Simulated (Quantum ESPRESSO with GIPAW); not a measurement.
# From a shielding tensor to span, skew and asymmetry: 11B in C3H9BO3

A GIPAW calculation (PBEsol, plane-wave PAW, Quantum ESPRESSO with GIPAW in a patched development version; no macroscopic shape term) gives this shielding tensor, in ppm and Cartesian axes, for one B site of C3H9BO3 (atom 13; BO3; site symmetry -6):

```
     69.67       14.05        0.00
    -14.05       69.67        0.00
      0.00        0.00       76.82
```

The cell is the P6_3/m form of a database entry, atoms relaxed, static and at 0 K.

To turn shieldings into shifts, lines fitted to measured solids are used. 11B: δ = (95.8 − σ), zero at BF3.Et2O, fitted to 4 measured values, from BN, Ca(BH4)2 and LiBH4, with a scatter of 2.2 ppm r.m.s., with σ taken with the shape term of a sphere (5.5 ppm here). Kinds of site that fitted badly were split off after the misses were seen, so the scatter is that of the points kept.

**Task.** Find the isotropic shielding, the principal values, span and skew, and the reduced anisotropy and asymmetry, and turn them into shifts.

1. The isotropic value is a third of the trace: (69.67 + 69.67 + 76.82) / 3 = 72.1 ppm.

2. Line positions depend to first order on the symmetric part alone, (σ + σᵀ)/2. The antisymmetric part, at most 14.1 ppm here, drops out. Less the isotropic value, the symmetric part is

```
     -2.38        0.00        0.00
      0.00       -2.38        0.00
      0.00        0.00        4.77
```

3. For this traceless matrix D, let p = tr(D²)/6 = 5.680 and q = det(D)/2 = 13.54. With φ = arccos(q / p^(3/2)) / 3 = 0.00°, the eigenvalues are 2√p cos(φ + 120°·m): 4.8, -2.4 and -2.4. So σ11 = 69.7, σ22 = 69.7 and σ33 = 76.8 ppm.

4. Span Ω = σ33 − σ11 = 7.1 ppm. Skew κ = 3(σ_iso − σ22)/Ω = 1.00.

5. In the Haeberlen order, zz is the value farthest from σ_iso (76.8), yy the nearest (69.7). The reduced anisotropy is σ_zz − σ_iso = 4.8 ppm and η = (σ_yy − σ_xx)/(σ_zz − σ_iso) = 0.00. η = 0 and κ = ±1 follow from the axis through the site.

6. On the shift scale δ = (95.8 − σ − 5.5): δ_iso = 18.3 ppm, δ11 = 20.7, δ22 = 20.7, δ33 = 13.5 ppm. From the shielding alone, a static powder pattern of a rigid site has its edges at δ11 and δ33 and its peak at δ22; the quadrupolar coupling of this nucleus reshapes it and can swamp it. The line's scatter, 2.2 ppm, is the least error to expect on δ_iso. The sphere's term is a rough estimate taken as isotropic; its anisotropy can move the principal values by a few ppm, most in hexagonal and trigonal cells, where this build's susceptibility is unreliable.

Wall times in the study that this comes from, which may hold more runs than are used here (PBEsol, BH9C3O3, 32 atoms, k-mesh 3×3×2, cutoff 55 Ry), all on 4 MPI ranks of Arm Neoverse V1, shared host:

| program | run | wall time |
| --- | --- | --- |
| Quantum ESPRESSO's pw.x | SCF | 89 s |
| Quantum ESPRESSO's gipaw.x | NMR shieldings | 10 min |

Each time is that of one step. Some steps read the files of earlier runs, which need not all be listed here.

[Banner, clock, file and message-heading lines were taken out of the pw.x and gipaw.x logs.]

[Logs are printed without paths, hosts, clocks, repeated set-up lines and the standing remarks that a program may print on its own settings, such as how far it seeks lower states.]

[Hosts, paths, dates, database ids (printed as entryN), source tags and the programs' standing remarks are cut or masked in the printed files.]

[This study's Quantum ESPRESSO runs used a patched development version (8.0dev).]
